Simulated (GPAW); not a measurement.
# Near-edge structure at the Ti K edge of BaTiO3 (P4mm)

Aim: the near-edge shape at the Ti K edge of BaTiO3 (P4mm), and what the core hole does to it.

Program: GPAW 26.7.0. Level of theory: X-ray absorption from dipole matrix elements to empty bands, plane-wave PAW PBE. Results are calculated unless marked as measured.

An experiment to compare with: “Dielectric response of BaTiO3 electronic states under AC fields via microsecond time-resolved X-ray absorption spectroscopy” (2021, arxiv:2101.12483). The Ti K-edge X-ray absorption of an epitaxial barium titanate film was recorded with microsecond time resolution while a triangular AC voltage was applied. Changes in the pre-edge, shoulder and main-peak intensities were followed and compared with reference powders and multiple-scattering simulations. It reports Ti K-edge features by XANES, partial fluorescence yield on 650 nm epitaxial PLD film and standard powder; hump nearly flat in the film; the values are set beside the results at the end.

This is a report of a sequence of runs, with most program output left out.

The database entry behind the starting cell differs from later determinations by our own check (c/a about 0.6 % short), so it need not match the best structure at ambient conditions.

**1. Set-up**

The structure is tetragonal, space group P4mm (No. 99). The conventional cell has a = 4.000 Å, b = 4.000 Å, c = 4.018 Å, α = 90.00°, β = 90.00°, γ = 90.00°. Nearest to Ba lie 12 O at 2.79 to 2.88 Å. Ti has 6 O at 1.89 to 2.13 Å nearest. O has 2 Ti at 2.00 Å and 4 Ba at 2.79 to 2.88 Å nearest. O has 2 Ti at 1.89 to 2.13 Å and 4 Ba at 2.83 Å nearest. Farther neighbours and most contacts between anions are not listed.

As a file:

```
Ba Ti O
1.0
     3.99980    0.00000    0.00000
     0.00000    3.99980    0.00000
     0.00000    0.00000    4.01800
Ba Ti O
1 1 3
Direct
  0.00000 0.00000 0.00000
  0.50000 0.50000 0.49000
  0.00000 0.50000 0.51700
  0.50000 0.00000 0.51700
  0.50000 0.50000 0.01900
```

**2. The field without a hole**

A plain self-consistent run shows whether there is a gap, which decides the set-up of the core-hole run.

Input file scf.py:

```python
import numpy as np
from ase import Atoms
from ase.parallel import parprint, paropen
from gpaw import GPAW, PW, FermiDirac, Mixer, MixerDif, setup_paths
from gpaw.test import gen
setup_paths.insert(0, '.')
gen('Ti', name='nch1s', xcname='PBE', corehole=(1, 0, 0), write_xml=True)
from gpaw.mpi import world
world.barrier()

atoms = Atoms('BaTiO3',
    cell=[[3.9998, 0, 0],
     [0, 3.9998, 0],
     [0, 0, 4.018]],
    scaled_positions=[[0, 0, 0],
     [0.5, 0.5, 0.49],
     [0, 0.5, 0.517],
     [0.5, 0, 0.517],
     [0.5, 0.5, 0.019]],
    pbc=True)
atoms.calc = calc = GPAW(legacy_gpaw=True, mode=PW(500, force_complex_dtype=True), xc='PBE', setups={1: 'nch1s'},
    kpts={'size': (6, 6, 6), 'gamma': True}, occupations=FermiDirac(0.05),
    charge=0, mixer=Mixer(0.1, 5, 50), maxiter=150,
    convergence={'density': 0.0001, 'eigenstates': 1e-6}, txt='scf.txt')
energy = atoms.get_potential_energy() + calc.get_reference_energy()
ef = calc.get_fermi_level()
out = dict(energy=energy, fermi=ef, forces=atoms.get_forces().tolist())
parprint(f'all-electron energy {energy:.4f} eV, Fermi level {ef:.4f} eV')
ev = np.array([[calc.get_eigenvalues(k, s) for k in range(len(calc.get_ibz_k_points()))] for s in range(calc.get_number_of_spins())])
out['homo'], out['lumo'], out['counts'] = ev[ev < ef].max(), ev[ev > ef].min(), sorted(set((ev < ef).sum((0, 2)).tolist()))
out['filled'] = (ev[:, 0] < ef).sum(1).tolist()
import json
with paropen('out.json', 'w') as f:
    json.dump(out, f)
```

Launch:

```console
> OMP_NUM_THREADS=1 mpirun -n 8 gpaw python scf.py
```

Wall time 8.9 s (8 MPI ranks of Arm Neoverse V2, shared host); peak memory 0.19 GiB.

The mesh shows a gap of 1.81 eV, so the hole is first treated in a charged cell, without the excited electron.

**3. Spectrum without a core hole, Ti atom 2**

Without a hole the spectrum is the empty density of states of the right symmetry on the absorber, weighted by matrix elements. It needs only the small cell and serves as the baseline. The data set with a hole of occupation 0 only carries the core orbital.

The absorber has 1 O at 1.89 Å, 4 O at 2.00 Å and 1 O at 2.13 Å (distorted octahedral, site symmetry 4mm).

Input file xas.py:

```python
import numpy as np
from ase import Atoms
from ase.parallel import parprint, paropen
from gpaw import GPAW, PW, FermiDirac, Mixer, MixerDif, setup_paths
from gpaw.test import gen
setup_paths.insert(0, '.')
gen('Ti', name='nch1s', xcname='PBE', corehole=(1, 0, 0), write_xml=True)
from gpaw.mpi import world
world.barrier()

atoms = Atoms('BaTiO3',
    cell=[[3.9998, 0, 0],
     [0, 3.9998, 0],
     [0, 0, 4.018]],
    scaled_positions=[[0, 0, 0],
     [0.5, 0.5, 0.49],
     [0, 0.5, 0.517],
     [0.5, 0, 0.517],
     [0.5, 0.5, 0.019]],
    pbc=True)
atoms.calc = calc = GPAW(legacy_gpaw=True, mode=PW(500, force_complex_dtype=True), xc='PBE', setups={1: 'nch1s'},
    kpts={'size': (6, 6, 6), 'gamma': True}, occupations=FermiDirac(0.02),
    charge=0, mixer=Mixer(0.1, 5, 50), maxiter=150,
    convergence={'density': 0.0001, 'eigenstates': 1e-6}, txt='scf.txt')
energy = atoms.get_potential_energy() + calc.get_reference_energy()
ef = calc.get_fermi_level()
out = dict(energy=energy, fermi=ef, forces=atoms.get_forces().tolist())
parprint(f'all-electron energy {energy:.4f} eV, Fermi level {ef:.4f} eV')
ev = np.array([[calc.get_eigenvalues(k, s) for k in range(len(calc.get_ibz_k_points()))] for s in range(calc.get_number_of_spins())])
out['homo'], out['lumo'], out['counts'] = ev[ev < ef].max(), ev[ev > ef].min(), sorted(set((ev < ef).sum((0, 2)).tolist()))
out['filled'] = (ev[:, 0] < ef).sum(1).tolist()

from ase.units import Ha
from gpaw.xas import dipole_matrix_elements
nb = int(calc.get_number_of_electrons() / 2) + 47
top, nb = nb, nb + 8 + nb // 12
nscf = calc.fixed_density(kpts={'size': (6, 6, 6), 'gamma': True}, nbands=nb,
    convergence={'bands': top, 'eigenstates': 5e-3}, maxiter=60, txt='nscf.txt')
cell = atoms.cell.array
ops = [cell.T @ U.T @ np.linalg.inv(cell.T) for U in nscf.wfs.kd.symmetry.op_scc]
filled = [20]  # bands filled in the ground state, by spin
E = np.arange(-25, 34, 0.1)
fwhm = np.interp(E, [4, 25], [0.94, 3.5])
Y, X, zero, highest = 0, 0, 1e9, 1e9
for spin in range(nscf.get_number_of_spins()):
    wfs = nscf.wfs
    mine = wfs.bd.get_slice()  # this rank's bands
    A = dipole_matrix_elements(wfs.setups[1])
    eps = np.zeros((wfs.kd.nibzkpts, nb))
    d = np.zeros((3, A.shape[1], wfs.kd.nibzkpts, nb), complex)
    for kpt in wfs.kpt_u:
        if kpt.s == spin and 1 in kpt.P_ani:
            eps[kpt.k, mine] = kpt.eps_n * Ha
            d[:, :, kpt.k, mine] = (kpt.weight * wfs.nspins / 2) ** 0.5 * np.inner(A, kpt.P_ani[1])
    world.sum(eps)
    world.sum(d)
    T = np.einsum('amkn,bmkn->abkn', d, d.conj()).real
    T = sum(np.einsum('ai,ijkn,bj->abkn', R, T, R) for R in ops) / len(ops)
    empty = np.ones_like(eps, bool) & (np.arange(nb) >= filled[spin])
    zero, highest = min(zero, eps[empty].min()), min(highest, eps[:, top - 1].min())
    lines = [(eps, T, empty)] if spin == 0 else lines + [(eps, T, empty)]
for eps, T, empty in lines:
    f = np.einsum('aakn->akn', T).reshape(3, -1)
    x = eps.ravel() - zero
    w = np.interp(x, E, fwhm) / 2.35482
    g = np.exp(-0.5 * ((E[:, None] - x) / w) ** 2) / (w * (2 * np.pi) ** 0.5)
    Y = Y + (f * empty.ravel()) @ g.T
    X = X + (f * ~empty.ravel()) @ g.T
out.update(E=E.round(2).tolist(), xas=Y.tolist(), xes=X.tolist(), zero=zero, valid=highest - zero, nk=len(eps), nb=nb)
for i in range(0, len(E), 10):
    parprint(f'{E[i]:7.2f}', *(f'{v:10.3e}' for v in Y[:, i]))
import json
with paropen('out.json', 'w') as f:
    json.dump(out, f)
```

Launch:

```console
> OMP_NUM_THREADS=1 mpirun -n 8 gpaw python xas.py
```

Run time: 13 s. Hardware: 8 MPI ranks; peak memory 0.24 GiB.

The Ti K spectrum, Ti atom 2, no core hole (energy from the lowest empty level; intensity scaled to a mean of 1 over the first 20 eV; polarised curves are means over the symmetry-equivalent atoms):

```tsv
E (eV)	isotropic	ε ⊥ c	ε ∥ c
-2.0	0.00	0.00	0.00
-1.0	0.00	0.00	0.00
0.0	0.01	0.01	0.00
1.0	0.04	0.04	0.04
2.0	0.09	0.07	0.11
3.0	0.34	0.27	0.47
4.0	0.43	0.37	0.56
5.0	0.48	0.39	0.66
6.0	0.21	0.21	0.23
7.0	0.16	0.17	0.14
8.0	0.11	0.11	0.10
9.0	0.11	0.11	0.11
10.0	0.18	0.18	0.17
11.0	0.59	0.59	0.61
12.0	1.59	1.55	1.68
13.0	2.25	2.20	2.36
14.0	2.14	2.14	2.15
15.0	2.00	2.02	1.97
16.0	1.90	1.91	1.89
17.0	1.96	1.97	1.92
18.0	2.18	2.22	2.11
19.0	2.21	2.26	2.11
20.0	1.99	2.06	1.87
21.0	1.81	1.87	1.70
22.0	1.87	1.91	1.77
23.0	2.06	2.10	1.97
24.0	2.18	2.22	2.10
25.0	2.27	2.31	2.19
26.0	2.36	2.41	2.27
27.0	2.27	2.32	2.17
28.0	1.97	2.02	1.88
29.0	1.66	1.69	1.58
30.0	1.51	1.54	1.44
31.0	1.49	1.52	1.43
32.0	1.48	1.52	1.41
```

Main maxima below 30 eV (height): 3.6 eV (0.48), 4.9 eV (0.48), 13.2 eV (2.26), 18.6 eV (2.24) and 26.1 eV (2.36). A K edge sees empty p states. The weak features of the first eV are p character mixed into the empty d bands; the main 4p edge lies above them.

The same matrix elements for filled bands give the Ti K emission of Ti atom 2 (ground-state approximation; energy from the lowest empty level, largest value 1):

```tsv
E (eV)	emission
-24.00	0.00
-23.25	0.00
-22.50	0.00
-21.75	0.00
-21.00	0.00
-20.25	0.00
-19.50	0.01
-18.75	0.25
-18.00	0.88
-17.25	0.19
-16.50	0.00
-15.75	0.00
-15.00	0.00
-14.25	0.00
-13.50	0.00
-12.75	0.00
-12.00	0.01
-11.25	0.01
-10.50	0.00
-9.75	0.00
-9.00	0.00
-8.25	0.00
-7.50	0.00
-6.75	0.01
-6.00	0.15
-5.25	0.51
-4.50	0.98
-3.75	0.39
-3.00	0.23
-2.25	0.11
-1.50	0.01
-0.75	0.00
0.00	0.00
0.75	0.00
1.50	0.00
2.25	0.00
3.00	0.00
```

Emission maxima: -18.0 eV (0.88) and -4.6 eV (1.00).

**4. Supercell without a hole, the energy reference**

The photon energy needs a difference of total energies, so the cell and mesh of the coming hole run are first run without a hole.

scf.py, as its differences from that of step 2:

```diff
@@ -10,14 +10,29 @@
 
-atoms = Atoms('BaTiO3',
-    cell=[[3.9998, 0, 0],
-     [0, 3.9998, 0],
-     [0, 0, 4.018]],
+atoms = Atoms('Ba4Ti4O12',
+    cell=[[3.9998, 3.9998, 4.018],
+     [-3.9998, 3.9998, -4.018],
+     [-3.9998, 3.9998, 4.018]],
     scaled_positions=[[0, 0, 0],
-     [0.5, 0.5, 0.49],
-     [0, 0.5, 0.517],
-     [0.5, 0, 0.517],
-     [0.5, 0.5, 0.019]],
+     [0.5, 0.5, 0],
+     [0, 0.5, 0.5],
+     [0.5, 0, 0.5],
+     [0.5, 0.005, 0.995],
+     [0, 0.505, 0.995],
+     [0.5, 0.505, 0.495],
+     [0, 0.005, 0.495],
+     [0.25, 0.9915, 0.2585],
+     [0.75, 0.4915, 0.2585],
+     [0.25, 0.4915, 0.7585],
+     [0.75, 0.9915, 0.7585],
+     [0.25, 0.7415, 0.0085],
+     [0.75, 0.2415, 0.0085],
+     [0.25, 0.2415, 0.5085],
+     [0.75, 0.7415, 0.5085],
+     [0.5, 0.2405, 0.7595],
+     [0, 0.7405, 0.7595],
+     [0.5, 0.7405, 0.2595],
+     [0, 0.2405, 0.2595]],
     pbc=True)
-atoms.calc = calc = GPAW(legacy_gpaw=True, mode=PW(500, force_complex_dtype=True), xc='PBE', setups={1: 'nch1s'},
-    kpts={'size': (6, 6, 6), 'gamma': True}, occupations=FermiDirac(0.05),
+atoms.calc = calc = GPAW(legacy_gpaw=True, mode=PW(500, force_complex_dtype=True), xc='PBE', setups={4: 'nch1s'},
+    kpts={'size': (3, 3, 3), 'gamma': True}, occupations=FermiDirac(0.02),
     charge=0, mixer=Mixer(0.1, 5, 50), maxiter=150,
```

Launch:

```console
> OMP_NUM_THREADS=1 mpirun -n 8 gpaw python scf.py
```

Wall time 38 s (8 MPI ranks); peak memory 0.26 GiB.

Reference energy: -1002650.453 eV with the cores included.

**5. Spectrum with FCH, Ti atom 2**

The holes are 6.9 Å apart. In GPAW the data set carries the hole's charge, so charge=0 means a charged cell and charge=-1 a neutral one. The excited electron is left out and a uniform background balances the charge. After the field has converged, empty bands are computed with the density fixed and the dipole matrix elements are summed.

xas.py, as its differences from that of step 3:

```diff
@@ -6,3 +6,3 @@
 setup_paths.insert(0, '.')
-gen('Ti', name='nch1s', xcname='PBE', corehole=(1, 0, 0), write_xml=True)
+gen('Ti', name='fch1s', xcname='PBE', corehole=(1, 0, 1), write_xml=True)
 from gpaw.mpi import world
@@ -10,14 +10,29 @@
 
-atoms = Atoms('BaTiO3',
-    cell=[[3.9998, 0, 0],
-     [0, 3.9998, 0],
-     [0, 0, 4.018]],
+atoms = Atoms('Ba4Ti4O12',
+    cell=[[3.9998, 3.9998, 4.018],
+     [-3.9998, 3.9998, -4.018],
+     [-3.9998, 3.9998, 4.018]],
     scaled_positions=[[0, 0, 0],
-     [0.5, 0.5, 0.49],
-     [0, 0.5, 0.517],
-     [0.5, 0, 0.517],
-     [0.5, 0.5, 0.019]],
+     [0.5, 0.5, 0],
+     [0, 0.5, 0.5],
+     [0.5, 0, 0.5],
+     [0.5, 0.005, 0.995],
+     [0, 0.505, 0.995],
+     [0.5, 0.505, 0.495],
+     [0, 0.005, 0.495],
+     [0.25, 0.9915, 0.2585],
+     [0.75, 0.4915, 0.2585],
+     [0.25, 0.4915, 0.7585],
+     [0.75, 0.9915, 0.7585],
+     [0.25, 0.7415, 0.0085],
+     [0.75, 0.2415, 0.0085],
+     [0.25, 0.2415, 0.5085],
+     [0.75, 0.7415, 0.5085],
+     [0.5, 0.2405, 0.7595],
+     [0, 0.7405, 0.7595],
+     [0.5, 0.7405, 0.2595],
+     [0, 0.2405, 0.2595]],
     pbc=True)
-atoms.calc = calc = GPAW(legacy_gpaw=True, mode=PW(500, force_complex_dtype=True), xc='PBE', setups={1: 'nch1s'},
-    kpts={'size': (6, 6, 6), 'gamma': True}, occupations=FermiDirac(0.02),
+atoms.calc = calc = GPAW(legacy_gpaw=True, mode=PW(500, force_complex_dtype=True), xc='PBE', setups={4: 'fch1s'},
+    kpts={'size': (3, 3, 3), 'gamma': True}, occupations=FermiDirac(0.02),
     charge=0, mixer=Mixer(0.1, 5, 50), maxiter=150,
@@ -34,5 +49,5 @@
 from gpaw.xas import dipole_matrix_elements
-nb = int(calc.get_number_of_electrons() / 2) + 47
+nb = int(calc.get_number_of_electrons() / 2) + 176
 top, nb = nb, nb + 8 + nb // 12
-nscf = calc.fixed_density(kpts={'size': (6, 6, 6), 'gamma': True}, nbands=nb,
+nscf = calc.fixed_density(kpts={'size': (4, 4, 4), 'gamma': True}, nbands=nb,
     convergence={'bands': top, 'eigenstates': 5e-3}, maxiter=60, txt='nscf.txt')
@@ -40,4 +55,4 @@
 ops = [cell.T @ U.T @ np.linalg.inv(cell.T) for U in nscf.wfs.kd.symmetry.op_scc]
-filled = [20]  # bands filled in the ground state, by spin
-E = np.arange(-25, 34, 0.1)
+filled = [80]  # bands filled in the ground state, by spin
+E = np.arange(-6, 34, 0.1)
 fwhm = np.interp(E, [4, 25], [0.94, 3.5])
@@ -47,3 +62,3 @@
     mine = wfs.bd.get_slice()  # this rank's bands
-    A = dipole_matrix_elements(wfs.setups[1])
+    A = dipole_matrix_elements(wfs.setups[4])
     eps = np.zeros((wfs.kd.nibzkpts, nb))
@@ -51,5 +66,5 @@
     for kpt in wfs.kpt_u:
-        if kpt.s == spin and 1 in kpt.P_ani:
+        if kpt.s == spin and 4 in kpt.P_ani:
             eps[kpt.k, mine] = kpt.eps_n * Ha
-            d[:, :, kpt.k, mine] = (kpt.weight * wfs.nspins / 2) ** 0.5 * np.inner(A, kpt.P_ani[1])
+            d[:, :, kpt.k, mine] = (kpt.weight * wfs.nspins / 2) ** 0.5 * np.inner(A, kpt.P_ani[4])
     world.sum(eps)
```

Launch:

```console
> OMP_NUM_THREADS=1 mpirun -n 8 gpaw python xas.py
```

The job ended after 2.5 min (8 MPI ranks; peak memory 0.56 GiB; 20 min of CPU time).

The Ti K spectrum, Ti atom 2, full core hole (charged cell) (energy from the lowest empty level; intensity scaled to a mean of 1 over the first 20 eV; polarised curves are means over the symmetry-equivalent atoms):

```tsv
E (eV)	isotropic	ε ⊥ c	ε ∥ c
-2.0	0.00	0.00	0.00
-1.4	0.00	0.00	0.00
-0.8	0.00	0.00	0.00
-0.2	0.01	0.01	0.00
0.4	0.01	0.02	0.00
1.0	0.01	0.01	0.02
1.6	0.09	0.03	0.21
2.2	0.22	0.11	0.44
2.8	0.17	0.12	0.26
3.4	0.06	0.06	0.07
4.0	0.15	0.15	0.16
4.6	0.33	0.32	0.37
5.2	0.48	0.44	0.55
5.8	0.41	0.39	0.45
6.4	0.24	0.24	0.23
7.0	0.18	0.19	0.16
7.6	0.19	0.20	0.18
8.2	0.18	0.18	0.16
8.8	0.15	0.16	0.14
9.4	0.12	0.13	0.12
10.0	0.14	0.14	0.13
10.6	0.20	0.20	0.21
11.2	0.37	0.36	0.39
11.8	0.76	0.73	0.82
12.4	1.43	1.37	1.54
13.0	2.13	2.05	2.27
13.6	2.52	2.48	2.62
14.2	2.56	2.56	2.57
14.8	2.44	2.47	2.38
15.4	2.34	2.38	2.27
16.0	2.30	2.33	2.23
16.6	2.24	2.27	2.18
17.2	2.16	2.19	2.10
17.8	2.10	2.14	2.03
18.4	2.11	2.15	2.02
19.0	2.12	2.17	2.03
19.6	2.09	2.14	1.98
20.2	1.98	2.03	1.87
20.8	1.86	1.91	1.75
21.4	1.78	1.84	1.68
22.0	1.78	1.83	1.69
22.6	1.85	1.90	1.76
23.2	1.95	1.99	1.87
23.8	2.04	2.08	1.97
24.4	2.12	2.15	2.05
25.0	2.16	2.19	2.09
25.6	2.16	2.20	2.09
26.2	2.13	2.17	2.06
26.8	2.06	2.10	1.98
27.4	1.95	1.99	1.87
28.0	1.80	1.84	1.73
28.6	1.64	1.67	1.57
29.2	1.48	1.51	1.42
29.8	1.35	1.38	1.30
30.4	1.28	1.30	1.23
31.0	1.25	1.27	1.21
31.6	1.25	1.27	1.21
```

Main maxima below 30 eV (height): 2.4 eV (0.23), 5.3 eV (0.48), 14.0 eV (2.58) and 25.4 eV (2.17). A K edge sees empty p states. The first eV above the zero hold little dipole weight, as the lowest empty bands are of d character; the main edge, of 4p character, rises through 0.6 near 12 eV above the zero.

The hole costs E(hole) − E(ground) = 4976.26 eV, and the lowest empty level of the hole cell on the spectrum's mesh lies at 8.38 eV, which puts the zero at 4984.65 eV. One term is added: -22.82 eV, since the hole is spin-paired here and a spin-polarised one costs that much less in the free atom (computed apart). The photon energy is then 4961.83 eV. The tabulated edge of the element is 4966 eV. The functional and the charged cell's background leave an error of a few eV in such absolute values.

(Continued in part 2 of 2.)

[Logs are printed without paths, hosts, clocks, repeated set-up lines and the standing remarks that a program may print on its own settings, such as how far it seeks lower states.]

[Hosts, paths, dates, database ids (printed as entryN), source tags and the programs' standing remarks are cut or masked in the printed files.]

[Lists of maxima count a maximum above −3 eV only where it reaches 4 % of the highest in the window and stands out from its surroundings by 2 % of it (1.5 % where it reaches 55 %); shoulders and weaker maxima are passed over, and of the rest the first, up to two pre-edge ones and the few strongest are named.]

[This study's Quantum ESPRESSO runs used version 7.5.]
